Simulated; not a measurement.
## The substitutional impurity Ca_La in LaVO4 (I4_1/amd) at charge 0

Aim: the structure, spin and electronic states of Ca_La in LaVO4 (I4_1/amd) with charge 0. The model is a cell of 24 host atoms with 1 La taken out and 1 Ca put in.

Calculated with an electronic-structure code; plane-wave PAW DFT, LDA; relaxation and single points of a defect supercell.

## (1) Starting point

The cell holds 24 atoms: 3 La, 1 Ca, 4 V and 16 O. Cell: a = 7.354 Å, b = 7.354 Å, c = 6.443 Å, α = 90.0°, β = 90.0°, γ = 90.0°. It derives from LaVO4 (space group I4_1/amd). Nearest the centre at fractional (0.500, 0.500, 0.500): Ca2 at 0.00 Å, O12 at 2.43 Å, O20 at 2.43 Å, O13 at 2.43 Å, O22 at 2.43 Å, O23 at 2.51 Å, O10 at 2.51 Å, O16 at 2.51 Å.

Known beforehand: the electronic dielectric constant, (3.93, 3.93, 4.89), and the static one, (10.92, 10.92, 15.62), from a response run on this crystal (DFPT, PBEsol) at that run's own cell.

The cell's shortest repeat is 6.4 Å.

The total moment is held at 1 μB.

## (2) Relaxing the atoms, LDA

Each atom starts 0.03 Å or so off its site in a random direction: a symmetric start keeps its symmetry, and would miss off-centre moves and Jahn–Teller distortions. Forces are taken at one point at (¼, ¼, ¼). The electron count is odd, so at least one spin is unpaired; this run locks the moment at 1 μB.

Input file q0_M1.relax/input.yaml:

```yaml
crystal:
  lattice:
    - [7.3538425, 0.0, 0.0]
    - [0.0, 7.3538425, 0.0]
    - [0.0, 0.0, 6.44333758]
  atoms:
    - { symbol: La, position: [0.0, 0.0, 0.0] }
    - { symbol: Ca, position: [0.5, 0.5, 0.5] }
    - { symbol: La, position: [0.0, 0.5, 0.25] }
    - { symbol: La, position: [0.5, 0.0, 0.75] }
    - { symbol: V, position: [0.0, 0.5, 0.75] }
    - { symbol: V, position: [0.5, 0.0, 0.25] }
    - { symbol: V, position: [0.0, 0.0, 0.5] }
    - { symbol: V, position: [0.5, 0.5, 0.0] }
    - { symbol: O, position: [0.0, 0.17800655, 0.3318451] }
    - { symbol: O, position: [0.5, 0.67800655, 0.8318451] }
    - { symbol: O, position: [0.32199345, 0.0, 0.0818451] }
    - { symbol: O, position: [0.82199345, 0.5, 0.5818451] }
    - { symbol: O, position: [0.17800655, 0.5, 0.5818451] }
    - { symbol: O, position: [0.67800655, 0.0, 0.0818451] }
    - { symbol: O, position: [0.0, 0.82199345, 0.3318451] }
    - { symbol: O, position: [0.5, 0.32199345, 0.8318451] }
    - { symbol: O, position: [0.17800655, 0.0, 0.6681549] }
    - { symbol: O, position: [0.67800655, 0.5, 0.1681549] }
    - { symbol: O, position: [0.0, 0.32199345, 0.9181549] }
    - { symbol: O, position: [0.5, 0.82199345, 0.4181549] }
    - { symbol: O, position: [0.0, 0.67800655, 0.9181549] }
    - { symbol: O, position: [0.5, 0.17800655, 0.4181549] }
    - { symbol: O, position: [0.32199345, 0.5, 0.1681549] }
    - { symbol: O, position: [0.82199345, 0.0, 0.6681549] }
  host:
    repeats: [1, 1, 1]
    atoms:
      - { symbol: La, position: [0.0, 0.0, 0.0] }
      - { symbol: La, position: [0.5, 0.5, 0.5] }
      # ... 22 more atoms of the perfect host
basis:
  ecutwfc: 420
  xc_grid: 2
hamiltonian:
  xc: lda
  pseudopotentials: { kind: paw, paw: { folder: soft_1 }, xc_functional: pbe }
kpoints:
  mp_grid: { grid: [1, 1, 1], shift: [0.25, 0.25, 0.25] }
magnetization:
  spin_polarized: true
  initial_magnetization: 1
  spin_locking: { lock_magnetization: hard }
scf:
  occupations: { method: fixed }
  max_iter: 80
output:
  forces: true
  charged_corrections:
    epsilon: [3.93, 3.93, 4.89]
    static_epsilon: [10.92, 10.92, 15.62]
    defect_position: [0.5, 0.5, 0.5]
relax:
  f_tol: 0.02
  max_steps: 80
  random_displacement: { amplitude: 0.03, seed: 3726 }
checkpoint:
  write: "../q0_M1.relax.run"
  compress: false
  write_wavefunctions: true
  write_every: 100000
```

Command:

```bash
$ dft run input.yaml --threads 8 --pin off --max-ram 15073MiB --backend cpu --events-out ev --progress --plain --runs-dir out
```

Numbers of over 12 decimals in the logs are rounded to 6 here.

Output:

```text
[... repeated set-up lines and file paths are left out, and long positions are rounded to six places ...]
Engine: dft, aarch64-unknown-linux-gnu
Pseudopotentials: kind: paw
Pseudopotential: La, paw, valence charge 11, recommended cutoff 420 eV (normal), soft_1/La.paw
Pseudopotential: Ca, paw, valence charge 10, recommended cutoff 420 eV (normal), soft_1/Ca.paw
Pseudopotential: V, paw, valence charge 13, recommended cutoff 420 eV (normal), soft_1/V.paw
Pseudopotential: O, paw, valence charge 6, recommended cutoff 420 eV (normal), soft_1/O.paw
Functional definition: SPW92
  exchange = slater_x
  correlation = pw_c
Crystal: 24 atoms, lattice volume = 348.449 Å³
Basis set: ecut = 420 eV, 6893 PW (Γ), exchange–correlation on 100×100×90 points (8 copies of the dense FFT grid, shifted against one another)
Bands: 120, of which v1, the nominal top of the filled ones, is band 96 counted from 1 (95 counted from 0)
Symmetry: 1 space group operations
k-points: 1
Non-local potential: La, projectors of the file, l = 0: 3, l = 1: 2, l = 2: 2, l = 3: 3
Non-local potential: Ca, projectors of the file, l = 0: 3, l = 1: 2, l = 2: 2
Non-local potential: V, projectors of the file, l = 0: 3, l = 1: 2, l = 2: 3, l = 3: 1
Non-local potential: O, projectors of the file, l = 0: 2, l = 1: 2, l = 2: 1
PAW form: soft (Blöchl's): semilocal exchange-correlation on the pseudo side does not see the compensation charge
PAW frozen core: La, regenerated for the run's functional, and the local potential with it (the file was generated under x = pbe(κ = 0.804, μ = 0.219515), c = pbe(β = 0.066725))
PAW frozen core: Ca, regenerated for the run's functional, and the local potential with it (the file was generated under x = pbe(κ = 0.804, μ = 0.219515), c = pbe(β = 0.066725))
PAW frozen core: V, regenerated for the run's functional, and the local potential with it (the file was generated under x = pbe(κ = 0.804, μ = 0.219515), c = pbe(β = 0.066725))
PAW frozen core: O, regenerated for the run's functional, and the local potential with it (the file was generated under x = pbe(κ = 0.804, μ = 0.219515), c = pbe(β = 0.066725))
PAW one-centre angular grid: La, 590 points (default); XC on 64 Gauss nodes
PAW one-centre angular grid: Ca, 110 points (default); XC on 64 Gauss nodes
PAW one-centre angular grid: V, 590 points (default); XC on 64 Gauss nodes
PAW one-centre angular grid: O, 110 points (default); XC on 64 Gauss nodes
Initial density: superposition of atomic densities (chi_scale 0.1, normalization cell, long waves kept (reshape's long-wave potential 0.02 eV rms))
Starting moments: Σ|m| = 1 μB on 24 of 24 sites
Initial wavefunctions: pseudopotential atomic-orbital guess
Functional: x = slater, c = lda
SCF iter   1: F=—  HF=-40361.275762 eV  |F-HF|=—  |Δ(HF+E_count)|=         —  Δρ=3.18e-2 (↑2.66e-2 ↓3.18e-2)  dr2=1.56e1  dr2_m=1.28e-1  M=1.000 μB ∫|m|=1.055 μB  β_m=0.30  ethr=3.10e-3  ⟨swp⟩=3.0  Hψ=678  notcnv=0  defer=35
preconditioner: auto → Resta (q_TF=auto, 2.468 Å⁻¹)  ε∞=6.5  [insulator: Δε(μ)=0.268 eV  Ē_g=10.385 eV  n_scr=84 (ndim 8)  ℏωp=24.4 eV  f_vac=0.000  ε∞_Penn≈6.5]
spin=Collinear: Resta preconditioning applied to the charge; magnetization (m = ρ↑ − ρ↓) channel mixes plain (no charge-response kernel on spin).
SCF iter   2: F=—  HF=-40358.876519 eV  |F-HF|=—  |Δ(HF+E_count)|=    2.40e0  Δρ=2.00e-2 (↑1.86e-2 ↓2.00e-2)  dr2=7.49e0  dr2_m=4.04e-2  M=1.000 μB ∫|m|=1.096 μB  β_m=0.53  ethr=3.10e-3  ⟨swp⟩=3.0  Hψ=357  notcnv=0  defer=40
SCF iter   3: F=—  HF=-40357.370695 eV  |F-HF|=—  |Δ(HF+E_count)|=    1.51e0  Δρ=2.57e-2 (↑1.80e-2 ↓2.57e-2)  dr2=7.51e0  dr2_m=1.49e-1  M=1.000 μB ∫|m|=1.210 μB  β_m=0.45  ethr=3.10e-3  ⟨swp⟩=4.0  Hψ=684  notcnv=0  defer=32
SCF iter   4: F=—  HF=-40356.266321 eV  |F-HF|=—  |Δ(HF+E_count)|=    1.10e0  Δρ=7.72e-3 (↑4.77e-3 ↓7.72e-3)  dr2=6.75e-1  dr2_m=2.06e-2  M=1.000 μB ∫|m|=1.240 μB  β_m=0.47  ethr=3.10e-3  ⟨swp⟩=2.0  Hψ=318  notcnv=0  defer=37
SCF iter   5: F=—  HF=-40356.167940 eV  |F-HF|=—  |Δ(HF+E_count)|=   9.84e-2  Δρ=5.24e-3 (↑3.62e-3 ↓5.24e-3)  dr2=3.09e-1  dr2_m=6.58e-3  M=1.000 μB ∫|m|=1.266 μB  β_m=0.47  ethr=3.53e-4  ⟨swp⟩=2.5  Hψ=350  notcnv=0  defer=45
SCF iter   6: F=—  HF=-40356.142077 eV  |F-HF|=—  |Δ(HF+E_count)|=   2.59e-2  Δρ=3.77e-3 (↑1.81e-3 ↓3.77e-3)  dr2=9.42e-2  dr2_m=7.29e-3  M=1.000 μB ∫|m|=1.275 μB  β_m=0.52  ethr=1.62e-4  ⟨swp⟩=3.0  Hψ=312  notcnv=0  defer=44
SCF iter   7: F=—  HF=-40356.142355 eV  |F-HF|=—  |Δ(HF+E_count)|=   2.78e-4  Δρ=2.27e-3 (↑1.06e-3 ↓2.27e-3)  dr2=3.49e-2  dr2_m=2.43e-3  M=1.000 μB ∫|m|=1.280 μB  β_m=0.47  ethr=4.93e-5  ⟨swp⟩=2.5  Hψ=326  notcnv=0  defer=45
SCF iter   8: F=—  HF=-40356.141097 eV  |F-HF|=—  |Δ(HF+E_count)|=   1.26e-3  Δρ=1.09e-3 (↑4.98e-4 ↓1.09e-3)  dr2=7.11e-3  dr2_m=6.07e-4  M=1.000 μB ∫|m|=1.281 μB  β_m=0.48  ethr=1.83e-5  ⟨swp⟩=2.0  Hψ=281  notcnv=0  defer=45
SCF iter   9: F=—  HF=-40356.140829 eV  |F-HF|=—  |Δ(HF+E_count)|=   2.68e-4  Δρ=5.28e-4 (↑3.56e-4 ↓5.28e-4)  dr2=2.71e-3  dr2_m=1.06e-4  M=1.000 μB ∫|m|=1.281 μB  β_m=0.46  ethr=3.72e-6  ⟨swp⟩=2.0  Hψ=331  notcnv=0  defer=45
SCF iter  10: F=—  HF=-40356.140986 eV  |F-HF|=—  |Δ(HF+E_count)|=   1.57e-4  Δρ=1.67e-4 (↑1.47e-4 ↓1.67e-4)  dr2=3.55e-4  dr2_m=8.27e-6  M=1.000 μB ∫|m|=1.280 μB  β_m=0.51  ethr=1.42e-6  ⟨swp⟩=2.0  Hψ=324  notcnv=0  defer=45
SCF iter  11: F=—  HF=-40356.141108 eV  |F-HF|=—  |Δ(HF+E_count)|=   1.22e-4  Δρ=2.34e-4 (↑1.23e-4 ↓2.34e-4)  dr2=4.04e-4  dr2_m=2.19e-5  M=1.000 μB ∫|m|=1.279 μB  β_m=0.41  ethr=1.86e-7  ⟨swp⟩=2.0  Hψ=359  notcnv=0  defer=45
SCF iter  12: F=—  HF=-40356.141090 eV  |F-HF|=—  |Δ(HF+E_count)|=   1.73e-5  Δρ=6.79e-5 (↑3.98e-5 ↓6.79e-5)  dr2=3.90e-5  dr2_m=1.93e-6  M=1.000 μB ∫|m|=1.279 μB  β_m=0.41  ethr=1.86e-7  ⟨swp⟩=2.0  Hψ=300  notcnv=0  defer=45
SCF iter  13: F=—  HF=-40356.141093 eV  |F-HF|=—  |Δ(HF+E_count)|=   2.79e-6  Δρ=4.42e-5 (↑2.83e-5 ↓4.42e-5)  dr2=1.32e-5  dr2_m=1.27e-6  M=1.000 μB ∫|m|=1.279 μB  β_m=0.51  ethr=2.04e-8  ⟨swp⟩=2.0  Hψ=286  notcnv=0  defer=45
SCF iter  14: F=—  HF=-40356.141097 eV  |F-HF|=—  |Δ(HF+E_count)|=   3.90e-6  Δρ=2.72e-5 (↑1.84e-5 ↓2.72e-5)  dr2=6.65e-6  dr2_m=1.94e-7  M=1.000 μB ∫|m|=1.278 μB  β_m=0.47  ethr=5.24e-9  ⟨swp⟩=3.5  Hψ=621  notcnv=0
SCF iter  15: F=—  HF=-40356.141097 eV  |F-HF|=—  |Δ(HF+E_count)|=   1.39e-7  Δρ=1.73e-5 (↑8.27e-6 ↓1.73e-5)  dr2=2.02e-6  dr2_m=1.80e-7  M=1.000 μB ∫|m|=1.278 μB  β_m=0.46  ethr=3.48e-9  ⟨swp⟩=3.0  Hψ=533  notcnv=0
[...]
SCF iter   6: F=—  HF=-40356.308045 eV  |F-HF|=—  |Δ(HF+E_count)|=   6.82e-4  Δρ=3.31e-5 (↑2.09e-5 ↓3.31e-5)  dr2=7.49e-6  dr2_m=4.76e-7  M=1.000 μB ∫|m|=1.288 μB  β_m=0.40  ethr=1.42e-8  ⟨swp⟩=2.0  Hψ=304  notcnv=0  defer=32
SCF iter   7: F=—  HF=-40356.308044 eV  |F-HF|=—  |Δ(HF+E_count)|=   4.80e-7  Δρ=1.55e-5 (↑1.28e-5 ↓1.55e-5)  dr2=2.58e-6  dr2_m=5.24e-8  M=1.000 μB ∫|m|=1.288 μB  β_m=0.40  ethr=3.92e-9  ⟨swp⟩=2.0  Hψ=326  notcnv=0  defer=32
SCF iter   8: F=—  HF=-40356.308044 eV  |F-HF|=—  |Δ(HF+E_count)|=   1.87e-7  Δρ=9.16e-6 (↑5.68e-6 ↓9.16e-6)  dr2=6.68e-7  dr2_m=3.61e-8  M=1.000 μB ∫|m|=1.288 μB  β_m=0.42  ethr=1.35e-9  ⟨swp⟩=2.0  Hψ=262  notcnv=0  defer=32
SCF iter   9: F=—  HF=-40356.308044 eV  |F-HF|=—  |Δ(HF+E_count)|=   1.32e-8  Δρ=5.00e-6 (↑3.13e-6 ↓5.00e-6)  dr2=1.87e-7  dr2_m=1.30e-8  M=1.000 μB ∫|m|=1.288 μB  β_m=0.45  ethr=3.49e-10  ⟨swp⟩=2.0  Hψ=294  notcnv=0  defer=32
iter 10 did not close the SCF: its close was put off for a magnetic moment that had not settled (scf_convergence_deferred on its scf_iter line)
SCF iter  10: F=-40356.308044 eV  HF=-40356.308044 eV  |F-HF|=1.40e-8  |Δ(HF+E_count)|=   2.47e-9  Δρ=2.75e-6 (↑1.95e-6 ↓2.75e-6)  dr2=5.92e-8  dr2_m=4.25e-9  M=1.000 μB ∫|m|=1.288 μB  β_m=0.54  ethr=5.24e-11  ⟨swp⟩=3.0  Hψ=596  notcnv=0
iter 11 did not close the SCF: its close was put off for a magnetic moment that had not settled (scf_convergence_deferred on its scf_iter line)
SCF iter  11: F=-40356.308044 eV  HF=-40356.308044 eV  |F-HF|=3.69e-8  |Δ(HF+E_count)|=   9.32e-9  Δρ=2.61e-6 (↑1.21e-6 ↓2.61e-6)  dr2=4.87e-8  dr2_m=2.89e-9  M=1.000 μB ∫|m|=1.288 μB  β_m=0.45  ethr=3.10e-11  ⟨swp⟩=1.0  Hψ=607  notcnv=0
iter 12 did not close the SCF: its close was put off for a magnetic moment that had not settled (scf_convergence_deferred on its scf_iter line)
SCF iter  12: F=-40356.308044 eV  HF=-40356.308044 eV  |F-HF|=6.00e-9  |Δ(HF+E_count)|=   2.68e-9  Δρ=1.40e-6 (↑4.79e-7 ↓1.40e-6)  dr2=1.05e-8  dr2_m=1.33e-9  M=1.000 μB ∫|m|=1.288 μB  β_m=0.46  ethr=2.55e-11  ⟨swp⟩=2.0  Hψ=551  notcnv=0
SCF iter  13: F=-40356.308044 eV  HF=-40356.308044 eV  |F-HF|=2.18e-9  |Δ(HF+E_count)|=  2.11e-10  Δρ=5.39e-7 (↑4.61e-7 ↓5.39e-7)  dr2=3.44e-9  dr2_m=5.25e-11  M=1.000 μB ∫|m|=1.288 μB  ethr=5.51e-12  ⟨swp⟩=1.0  Hψ=543  notcnv=0
SCF 6 converged in 13 iterations: F = -40356.308044 eV  dr2 = 3.44e-9
relax step   6: F+E_penalty+E_count = -40356.30804420 eV  Δ(F+E_penalty+E_count) = -8.665e-4 eV  max|allowed force component| = 1.461e-2 eV/Å  Δτ_max = 0.0105 Å  (13 SCF iters, accepted)
NSCF: frozen V_eff on 1 k-points
the band table was solved once a step of the walk had ended and its energy, with any forces and stress, was formed, with the checks that follow a solve (1280 applications of the Hamiltonian). They found nothing against the state; [...]
SCF converged after 13 iterations
Stability checked in part: among states of this total moment the steps that led to this state did not find it unstable. No probe was made; neither looks for a lower state of another moment (fixed_total_moment; see scf.lower_state_search)
Magnetization: 1.0000 μB (96.0000 up, 95.0000 down)
Absolute magnetization: 1.2880 μB (∫|ρ↑−ρ↓|, with the PAW one-centre terms)
Spin contamination: 0.0025 ħ² per cell (⟨S²⟩ above its minimum at these occupations)
Per-site moments (μB) at R_I (Å): [(-0.001636, 0.996499), (-0.00201555, 0.996048), (-0.00229186, 0.997316), [... 21 left out ...]
Free energy (F): -40356.308044 eV
Harris-Foulkes:  -40356.308044 eV  (|F-HF|=2.18e-9)
Internal energy: -40356.308044 eV  (E = F + TS)
E sigma→0 (E₀):  -40356.308044 eV
Fermi energy:    5.205389 (↑ 5.105607, ↓ 5.205389) eV
--- Per-component energies (eV) ---
  E_band       = -1640.696661
  E_kinetic    = 4662.634407
  E_local      = -15169.624233  (includes V_loc(G=0)·N_el)
  E_nonlocal   = 1569.612011
  E_hartree    = 5882.237852
  E_xc         = -2130.255326
  E_vxc        = -2615.099332  (∫ρ·V_xc dr)
  E_paw        = -23269.802150  (= ΣΔE_a)
  E_vpaw       = -1852.713473  (= ΣTr[D̂ρ^β])
  E_aug_tail   = 0.017193  (compensation charges beyond the density's cutoff)
  E_ewald      = -11905.311786
  E_core_change = 4.183989  (= ΣΔE_core)
  E_smearing   = -0.000000  (= −TS)
  E_closure    = 0.000000  (closes the sum)
  Σ components = -40356.308044   (vs F -40356.308044, Δ=0.00e0)
--- Forces (eV/Å), atoms counted from 1 ---
  atom   1  La     0.00561370     0.00351675     0.00097638
  atom   2  Ca     0.00012523    -0.00399526     0.00026789
  atom   3  La    -0.00282722    -0.01077327     0.00481068
  atom   4  La    -0.00644616     0.00163305    -0.00397954
  atom   5  V     -0.00346357    -0.01116338    -0.00198180
  atom   6  V      0.00797016     0.00494989     0.00517480
  atom   7  V      0.00600612     0.01224578    -0.00017854
  atom   8  V      0.00014243     0.00506406    -0.00278601
  atom   9  O     -0.00059985    -0.00412874     0.00377717
  atom  10  O     -0.00118780    -0.00887009     0.00160591
  atom  11  O      0.00494884    -0.00519963     0.00204887
  atom  12  O      0.00350545     0.00452172     0.00036121
  atom  13  O     -0.00364621     0.00468244     0.00263410
  atom  14  O     -0.00997337    -0.00087802     0.00389606
  atom  15  O     -0.00003056    -0.01065790    -0.00625838
  atom  16  O      0.00278366     0.01232499     0.00294333
  atom  17  O     -0.00052231    -0.00158133     0.00428729
  atom  18  O     -0.00803654     0.00266848    -0.00044265
  atom  19  O      0.00047515     0.01461281    -0.01116330
  atom  20  O      0.00098119     0.00400679    -0.00334747
  atom  21  O      0.00213711    -0.00283246    -0.00310492
  atom  22  O      0.00317453    -0.00800948    -0.00912278
  atom  23  O      0.00461708     0.00030758     0.00501886
  atom  24  O     -0.00572624    -0.00245412     0.00456981
  max |Σ_I F_I| component: 2.08e-5 eV/Å
--- Band table (eV) ---
  k-point 0 ↑: bands = ["-57.4557", "-57.2873", "-57.2871", "-57.2519", [... 112 left out ...] "11.0185", "11.0909", "11.0917", "11.1267"]
  k-point 0 ↓: bands = ["-57.4662", "-57.3121", "-57.3118", "-57.2973", [... 112 left out ...] "11.0212", "11.0921", "11.0935", "11.1294"]
--- Relaxed structure (6 steps of the walk, 6 accepted, 0 SCFs on fresh bases) ---
  F+E_penalty+E_count = -40356.30804420 eV   max|allowed force component| = 1.461e-2 eV/Å
  atoms:
    - { symbol: La, position: [-0.002472, 0.001734, 0.000674] }
    - { symbol: Ca, position: [0.499760, 0.499526, 0.500717] }
    - { symbol: La, position: [5.265713394530648e-5, 0.501584, 0.253976] }
    - { symbol: La, position: [0.498044, -0.000883, 0.747552] }
    - { symbol: V, position: [-0.000901, 0.501656, 0.751252] }
    - { symbol: V, position: [0.497409, 0.000308, 0.250330] }
    - { symbol: V, position: [-0.001304, 0.000818, 0.500658] }
    - { symbol: V, position: [0.500712, 0.498481, 0.000674] }
    - { symbol: O, position: [0.000237, 0.179463, 0.334116] }
    - { symbol: O, position: [0.503209, 0.679504, 0.836742] }
    - { symbol: O, position: [0.318801, 0.001202, 0.080017] }
    - { symbol: O, position: [0.819462, 0.501104, 0.586655] }
    - { symbol: O, position: [0.179481, 0.503040, 0.587925] }
    - { symbol: O, position: [0.676662, 0.000446, 0.081577] }
    - { symbol: O, position: [-0.000611, 0.823298, 0.332263] }
    - { symbol: O, position: [0.501019, 0.318880, 0.834144] }
    - { symbol: O, position: [0.176263, -0.000193, 0.669018] }
    - { symbol: O, position: [0.680170, 0.497488, 0.167439] }
    - { symbol: O, position: [-0.000971, 0.322594, 0.920288] }
    - { symbol: O, position: [0.496021, 0.819823, 0.413512] }
    - { symbol: O, position: [-0.001897, 0.680446, 0.921358] }
    - { symbol: O, position: [0.497685, 0.179858, 0.415129] }
    - { symbol: O, position: [0.319561, 0.496850, 0.164306] }
    - { symbol: O, position: [0.820061, -0.000409, 0.667188] }
```

Elapsed: 14 s, on 8 threads of Arm Neoverse V2, shared host; peak memory 0.8 GiB; 95 s of CPU time.

Step by step:

```csv
step,energy less that of the first step (eV),largest force component (eV/Å)
1,0.0000,1.6084
2,-0.1187,0.7642
3,-0.1576,0.4686
4,-0.1659,0.0837
5,-0.1661,0.0656
6,-0.1669,0.0146
```

The atoms that moved most (Å, from the sites as typed, ahead of the random displacement, the mean shift of all atoms taken out):

```csv
atom,dx,dy,dz,length
O20,-0.022,-0.018,-0.035,0.045
O13,0.018,0.020,0.034,0.044
O10,0.031,0.009,0.027,0.042
O23,-0.011,-0.025,-0.029,0.040
O18,0.023,-0.020,-0.009,0.032
O16,0.015,-0.025,0.010,0.031
O12,-0.011,0.006,0.026,0.029
O22,-0.010,0.012,-0.024,0.029
```

The relaxed structure:

```xyz
24
Lattice="7.3538 0.0000 0.0000 0.0000 7.3538 0.0000 0.0000 0.0000 6.4433" Properties=species:S:1:pos:R:3 pbc="T T T"
La   -0.0182    0.0128    0.0043
Ca    3.6752    3.6734    3.2263
La    0.0004    3.6886    1.6365
La    3.6625   -0.0065    4.8167
V    -0.0066    3.6891    4.8406
V     3.6579    0.0023    1.6130
V    -0.0096    0.0060    3.2259
V     3.6822    3.6658    0.0043
O     0.0017    1.3197    2.1528
O     3.7005    4.9970    5.3914
O     2.3444    0.0088    0.5156
O     6.0262    3.6850    3.7800
O     1.3199    3.6993    3.7882
O     4.9761    0.0033    0.5256
O    -0.0045    6.0544    2.1409
O     3.6844    2.3450    5.3747
O     1.2962   -0.0014    4.3107
O     5.0019    3.6585    1.0789
O    -0.0071    2.3723    5.9297
O     3.6477    6.0288    2.6644
O    -0.0139    5.0039    5.9366
O     3.6599    1.3226    2.6748
O     2.3500    3.6538    1.0587
O     6.0306   -0.0030    4.2989
```

The largest force component ends at 0.0146 eV/Å, within the tolerance of 0.02 eV/Å. The energy fell by 0.17 eV, counted from the randomly displaced start.

Neighbours of Ca2 at the end:

```csv
atom,distance (Å)
O22,2.415
O12,2.415
O13,2.422
O20,2.422
O18,2.524
O16,2.526
O10,2.538
O23,2.541
```

(Continued in part 2 of 2.)

[Logs are printed without paths, hosts, clocks, repeated set-up lines and the standing remarks that a program may print on its own settings, such as how far it seeks lower states.]

[Hosts, paths, dates, database ids (printed as entryN), source tags and the programs' standing remarks are cut or masked in the printed files.]

[A defect's name tells the site on which it was built; relaxed atoms can leave that site.]

[For some hosts the program warned that the k-mesh of the response run may be too coarse for force constants and the static dielectric constant; such warnings are not shown here.]
